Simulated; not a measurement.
# Al_N in AlN (P6_3mc), charge 0, part 2 of 2

Aim: the structure, spin and electronic states of Al_N in AlN (P6_3mc) with charge 0. The model is a cell of 72 host atoms with 1 N taken out and 1 Al put in.

Plane-wave PAW DFT, r2SCAN; relaxation and single points of a defect supercell.

So far: The structure; Relaxing the atoms, r2SCAN.

### 3. Levels and charges at this geometry

Level of this step: plane-wave PAW DFT, r2SCAN; single point of a neutral defect supercell on the structure relaxed with r2SCAN; PAW set soft_1.

The relaxed structure is kept and the sampling changed to a 2×2×2 shifted mesh. This run also reports how far each state near the gap is spread.

The sampling is now a 2×2×2 shifted mesh.

Input file q0.point/input.yaml:

```yaml
crystal:
  checkpoint: "../q0.relax_smeared.run"
  host: checkpoint
basis:
  ecutwfc: 500
  xc_grid: 2
hamiltonian:
  xc: r2scan
  pseudopotentials: { kind: paw, paw: { folder: soft_1 } }
kpoints:
  mp_grid: { grid: [2, 2, 2], shift: [0.5, 0.5, 0.5] }
scf:
  occupations: { method: fermi_dirac, width: 0.01 }
  max_iter: 80
output:
  forces: true
  eigenvalues: true
  charged_corrections:
    epsilon: [4.49, 4.49, 4.72]
    static_epsilon: [8.15, 8.15, 9.65]
    defect_position: [0.555556, 0.444444, 0.440398]
  eigenstates: { localisation: true }
  populations: true
  band_densities: [{ bands: [v1, v1] }, { bands: [c1, c1] }]
  write_density: true
  write_potential: true
  volumetric_format: npy
  elf: true
checkpoint:
  read: "../q0.relax_smeared.run"
  write: "../q0.point.run"
  compress: false
  write_wavefunctions: false
  write_every: 100000
```

On the command line:

```bash
$ dft run input.yaml --threads 4 --pin off --max-ram 7536MiB --backend cpu --events-out ev --progress --plain --runs-dir out
```

Numbers of over 12 decimals in the logs are rounded to 6 here.

What it wrote:

```text
[...]
crystal.checkpoint: the structure is that of <dir>, a `relax` run, at its step 35: its result, under r2scan at a charge of 0 e; 72 atoms read, 0 with a starting moment; crystal.structure_sha256 for this input is
[...]
Crystal: 72 atoms, lattice volume = 748.907 Å³
Basis set: ecut = 500 eV, 18913 PW (Γ), exchange–correlation on 144×144×150 points (8 copies of the dense FFT grid, shifted against one another)
Bands: 215, of which v1, the nominal top of the filled ones, is band 143 counted from 1 (142 counted from 0)
Symmetry: 1 space group operations
[...]
k-points: 4 of 8 (time reversal used)
[...]
Stability of the state it starts from, as read at its close in the unpolarized treatment: not read negative (Ritz values of 1 − χ₀K, real part plus size of imaginary part, from 1.0 to 1.8, by its mixing steps under no symmetry)
[...]
SCF iter   7: F=-33568.211473 eV  HF=-33568.211474 eV  |F-HF|=7.29e-9  |Δ(HF+E_count)|=   1.38e-8  Δρ=1.54e-6  dr2=1.83e-8  dr2_τ=2.40e-9  ethr=3.50e-11  ⟨swp⟩=11.8  Hψ=4686  notcnv=0
SCF 1 converged in 7 iterations: F = -33568.211473 eV  dr2 = 1.83e-8
[...]
SCF converged after 7 iterations
Free energy (F): -33568.211473 eV
[...]
Internal energy: -33568.211473 eV  (E = F + TS)
E sigma→0 (E₀):  -33568.211473 eV
Fermi energy:    10.605258 eV
[...]
--- Forces (eV/Å), atoms counted from 1 ---
  atom   1  Al     0.01099249    -0.03543233    -0.04347051
  atom   2  Al    -0.05640453     0.03585968    -0.02141291
  [... 23 atoms left out ...]
  atom  26  Al    -0.07036718    -0.00677172    -0.04052508
  atom  27  N      0.05427551    -0.01069708     0.01347597
  [... 4 atoms left out ...]
  atom  32  N     -0.02885781     0.03361293     0.04228116
  atom  33  Al     0.00915896    -0.00304903     0.00265084
  atom  34  Al    -0.00782982     0.01212043    -0.04844329
  atom  35  Al    -0.00281924    -0.00771744     0.00611964
  atom  36  N     -0.01734015     0.01288124     0.00651857
  atom  37  Al     0.03963252    -0.02800110    -0.02872608
  [... 20 atoms left out ...]
  atom  58  Al    -0.02720359     0.06649219    -0.04192008
  atom  59  N      0.02624497    -0.02625940     0.03082988
  [... 13 atoms left out ...]
  max |Σ_I F_I| component: 1.75e-3 eV/Å
--- Band table (eV) ---
[...]
[... further k-points left out ...]
--- Löwdin populations: 72 sites ---
  site symbol       q [e]
     0     Al      1.8456
     1     Al      1.8463
  [... 23 atoms left out ...]
    25     Al      2.1230
    26      N      6.0566
  [... 4 atoms left out ...]
    31      N      6.0491
    32     Al      2.0160
    33     Al      2.1005
    34     Al      3.3903
    35      N      5.9886
    36     Al      1.8557
  [... 20 atoms left out ...]
    57     Al      2.1247
    58      N      6.0566
  [... 13 atoms left out ...]
  spilling = 0.008633 (of n_electrons = 286.000000)
--- Band densities, each state counted as filled ---
  window                                       electrons  max residual (eV)  cut levels
  bands: [v1, v1]                               2.000000             3.0e-9           0
  bands: [c1, c1]                               2.000000             1.4e-4           0
```

It took 77 s on 4 threads of Arm Neoverse V1, shared host; peak memory 3.9 GiB.

Under r2SCAN at a 2×2×2 shifted mesh the largest force component on this structure is 0.13 eV/Å, so it isn't at rest in these settings.

From eigenstates.tsv, first k-point; energies on the run's zero. The participation number counts the atoms that a state is spread over, of 72; bands count from 0.

| spin | band | energy (eV) | occupation | participation | largest share on | share |
| --- | --- | --- | --- | --- | --- | --- |
| both | 137 | 6.559 | 2.00 | 34.3 | N60 | 0.08 |
| both | 138 | 6.630 | 2.00 | 36.6 | N56 | 0.05 |
| both | 139 | 6.734 | 2.00 | 39.7 | N51 | 0.05 |
| both | 140 | 6.966 | 2.00 | 13.7 | Al35 | 0.21 |
| both | 141 | 9.856 | 2.00 | 7.8 | Al35 | 0.30 |
| both | 142 | 9.915 | 2.00 | 7.1 | Al35 | 0.31 |
| both | 143 | 10.943 | 0.00 | 9.2 | Al35 | 0.27 |
| both | 144 | 12.713 | 0.00 | 50.8 | Al34 | 0.07 |
| both | 145 | 12.810 | 0.00 | 58.7 | Al35 | 0.04 |
| both | 146 | 13.028 | 0.00 | 57.0 | Al34 | 0.05 |
| both | 147 | 13.067 | 0.00 | 59.9 | Al37 | 0.04 |

Under r2SCAN at the first k-point of a 2×2×2 shifted mesh, the highest filled state is spread over 7 of 72 atoms, and the lowest empty one, 1.03 eV above it, is spread over 9 of 72 atoms.

Valence electrons by atom (Löwdin), nearest atoms first, with the excess over far atoms of the same element, which can also hold differences between inequivalent host sites (the log counts sites from 0):

| atom | distance from the centre (Å) | electrons | excess |
| --- | --- | --- | --- |
| Al35 | 0.57 | 3.390 | 1.528 |
| Al26 | 2.00 | 2.123 | 0.261 |
| Al58 | 2.01 | 2.125 | 0.263 |
| Al34 | 2.25 | 2.100 | 0.238 |
| Al33 | 2.73 | 2.016 | 0.154 |
| N36 | 2.95 | 5.989 | -0.081 |
| Al37 | 3.05 | 1.856 | -0.006 |
| N27 | 3.09 | 6.057 | -0.013 |

Smooth density of the highest filled band in the ac plane at fractional y = 0.444, through the centre, with atoms of Al and N within 0.45 Å of it.

Ten steps, logarithmic in the rise over the least value, from '_' (0.000 Å⁻³) to '@' (0.059 Å⁻³), each cell a mean:
```
__________..::..__________________________..====--..
__________......__________________________::====..__
__________..________________________________::--::..
______________________________________________......
______________________________________......________
________________....__________________..::..________
__________________________________....______________
__________________________________..::..____________
__________________::::--::::....____....____________
________________::==++++==--::::::::..______________
::::::::..__..__::++####**++----++++++--__....__..::
==--======--++==::**%%%%%%**==++######++::--==::--==
++==++**##**@@%%--++%%@@@@##++**%%%%%%**::**%%**##**
====++**%%##@@%%--++%%@@@@**==**%%@@%%**::**@@####**
------====--**++::++%%@@##==--++%%%%##**::==**==----
....::::..__::..::++##%%##++==**####**==::..::..__..
________________::==++******++++**++==--..__________
__________________..--============--::______________
______________..::::....::::::::::........__________
__________..::::------..__________::::::____________
____________..::------..________......____....______
______________..::::::..______________........______
________________........______________......________
____________________________________________........
```
Columns run along a (9.3 Å), rows up along c (10.0 Å). Atoms in or near the plane, at fractional coordinates: Al at (0.22, 0.26), N at (0.22, 0.45), Al at (0.21, 0.76), N at (0.22, 0.95), Al at (0.57, 0.17), Al at (0.54, 0.39), Al at (0.55, 0.75), N at (0.56, 0.95), Al at (0.89, 0.25), N at (0.89, 0.44), Al at (0.89, 0.75), N at (0.89, 0.93).

Smooth density of the lowest empty band in the ac plane at fractional y = 0.444, through the centre, with atoms of Al and N within 0.45 Å of it.

Ten steps, logarithmic in the rise over the least value, from '0' (0.00 Å⁻³) to '9' (0.13 Å⁻³), each cell a mean:
```
00001464100000010000002210
00001222100000000000013310
00011210000000000000001210
00011110000000000000000000
00011000000000000000000000
00000000000000000110000000
00000000000000000121000000
00000000000012331011100000
00000000000023555321000000
01110000000024677764200000
12321011013214789986400000
23444243145534799997424312
44567587257864799997358654
44456697368985478875258665
33332364368985435543134244
22100121257887775200011012
11000000135789997420000011
00000000012368987520000000
00000000035425665310000000
00000011014431121000000000
00000022210121000110000000
00000012332000000000000000
00000001222100000000000000
00001331001000000000000000
```
Columns run along a (9.3 Å), rows up along c (10.0 Å). Atoms in or near the plane, at fractional coordinates: Al at (0.22, 0.26), N at (0.22, 0.45), Al at (0.21, 0.76), N at (0.22, 0.95), Al at (0.57, 0.17), Al at (0.54, 0.39), Al at (0.55, 0.75), N at (0.56, 0.95), Al at (0.89, 0.25), N at (0.89, 0.44), Al at (0.89, 0.75), N at (0.89, 0.93).

ELF in the ac plane at fractional y = 0.444, through the centre, with atoms of Al and N within 0.45 Å of it. It is the smooth field of the valence electrons, not physical close to the nuclei.

Ten even steps from '_' (0.02) to '@' (0.89), each cell a mean:
```
##::==%%@@====%%@@++..**@@%%--==@@%%--..##@@%%++##@@
##::--%%%%====%%%%==..++%%%%==++@@##--::##@@**..++@@
++..::**%%@@@@%%**::__::**%%@@@@%%++....++%%%%%%%%%%
::____--**%%%%**::____..--**%%%%++::____::++%%@@%%**
..::::..........::------....::::..::::::::..::----..
******++______..**######==______::********::______::
%%%%%%##::____::##%%%%%%++______==##%%%%%%==______++
######**--____--++******==..____==########==..__..++
++**++==..____..--====--::..__..::==****==::____..--
::--::..____........::::::::......::----..________..
......::==++++==::..==**##**==::::........--==++==--
==..--##%%%%%%%%++--**@@@@##++======::::++%%%%%%%%%%
**::++@@%%--++%%**--##@@@@++::--**##==--##@@**==##@@
++..==%%%%--++%%**::++##==____..**%%++::**%%++::##%%
--__::**%%@@@@%%++..----__..::..##%%++..==%%@@%%@@##
..__..--**%%%%**::..........::**@@%%==..::**%%@@%%++
::::::............::------++%%@@@@**::......::::::..
**##**++..______==##**++++++##%%##==::----..______--
%%%%%%##--____..##%%%%##**==::....--++**##==______++
########==____::**%%%%%%##--______++%%####++..__..++
++****==::____..--**##**++::______++####**==..__..--
::----..________..::----::::--::::--====--..______..
......::==++++==--......--**####++--........----==--
++..--##@@%%%%%%##--..==##%%%%%%%%**::..--##%%%%%%%%
```
Columns run along a (9.3 Å), rows up along c (10.0 Å). Atoms in or near the plane, at fractional coordinates: Al at (0.22, 0.26), N at (0.22, 0.45), Al at (0.21, 0.76), N at (0.22, 0.95), Al at (0.57, 0.17), Al at (0.54, 0.39), Al at (0.55, 0.75), N at (0.56, 0.95), Al at (0.89, 0.25), N at (0.89, 0.44), Al at (0.89, 0.75), N at (0.89, 0.93).

From the caveats of place-levels on the r2SCAN run of this state at a 2×2×2 shifted mesh, each cut to its opening words:

- charge 0: its displacements don't fall off away from the defect: farther atoms stand 0.063 Å off the host's places

### 4. Summary of results

```yaml
charge: 0
total_moment: none, the run has no spin polarisation
energy_over_the_lowest_state_of_this_charge_uncorrected: 0.49 eV
energy_gained_in_the_first_finished_relaxation_of_this_state_as_set_up: 11.54 eV, from the randomly displaced start
largest_displacement_from_the_ideal_sites: 0.85 Å
neighbours_of_al35: Al 2.26, Al 2.28, Al 2.33, Al 2.33, N 2.38, N 3.00, N 3.01 Å
move_of_al35_off_its_site: 0.56 Å
highest_filled_state_at_the_first_k_point: spread over 7 of 72 atoms
lowest_empty_state_at_the_first_k_point: 1.03 eV above it, spread over 9 of 72 atoms
```

At charge 0 the cell relaxes by 11.54 eV from its start (a figure that depends in part on that start) in its first finished relaxation; after the last one (r2SCAN) atoms stand up to 0.85 Å from the ideal sites; at the first k-point the highest filled state is spread over 7 of 72 atoms and the lowest empty one lies 1.03 eV above it. place-levels (r2SCAN) holds charge 0 at 2 μB (lowest) and 0 μB (0.49 eV over the lowest), and puts (+1/0) at 2.82 eV and (0/−1) at 3.64 eV above the valence top, with a gap of 4.88 eV. Another run of this charge, with another spin or start, lies 0.49 eV lower under r2SCAN at a 2×2×2 shifted mesh, so this is not the ground state. The energy fell by 11.536 eV from the randomly displaced start; against the sites as typed, Al33 ends farthest off, by 0.85 Å, once the mean shift is taken out. Fixed occupations did not converge here, and a width of 0.01 eV did. What this leaves open: r2SCAN makes the gap too small and tends to spread out bound carriers; force components of up to 0.13 eV/Å remain in a run at the final settings.

[Logs are printed without paths, hosts, clocks, repeated set-up lines and the standing remarks that a program may print on its own settings, such as how far it seeks lower states.]

[Hosts, paths, dates, database ids (printed as entryN), source tags and the programs' standing remarks are cut or masked in the printed files.]

[A defect's name tells the site on which it was built; relaxed atoms can leave that site.]

[For some hosts the program warned that the k-mesh of the response run may be too coarse for force constants and the static dielectric constant; such warnings are not shown here.]
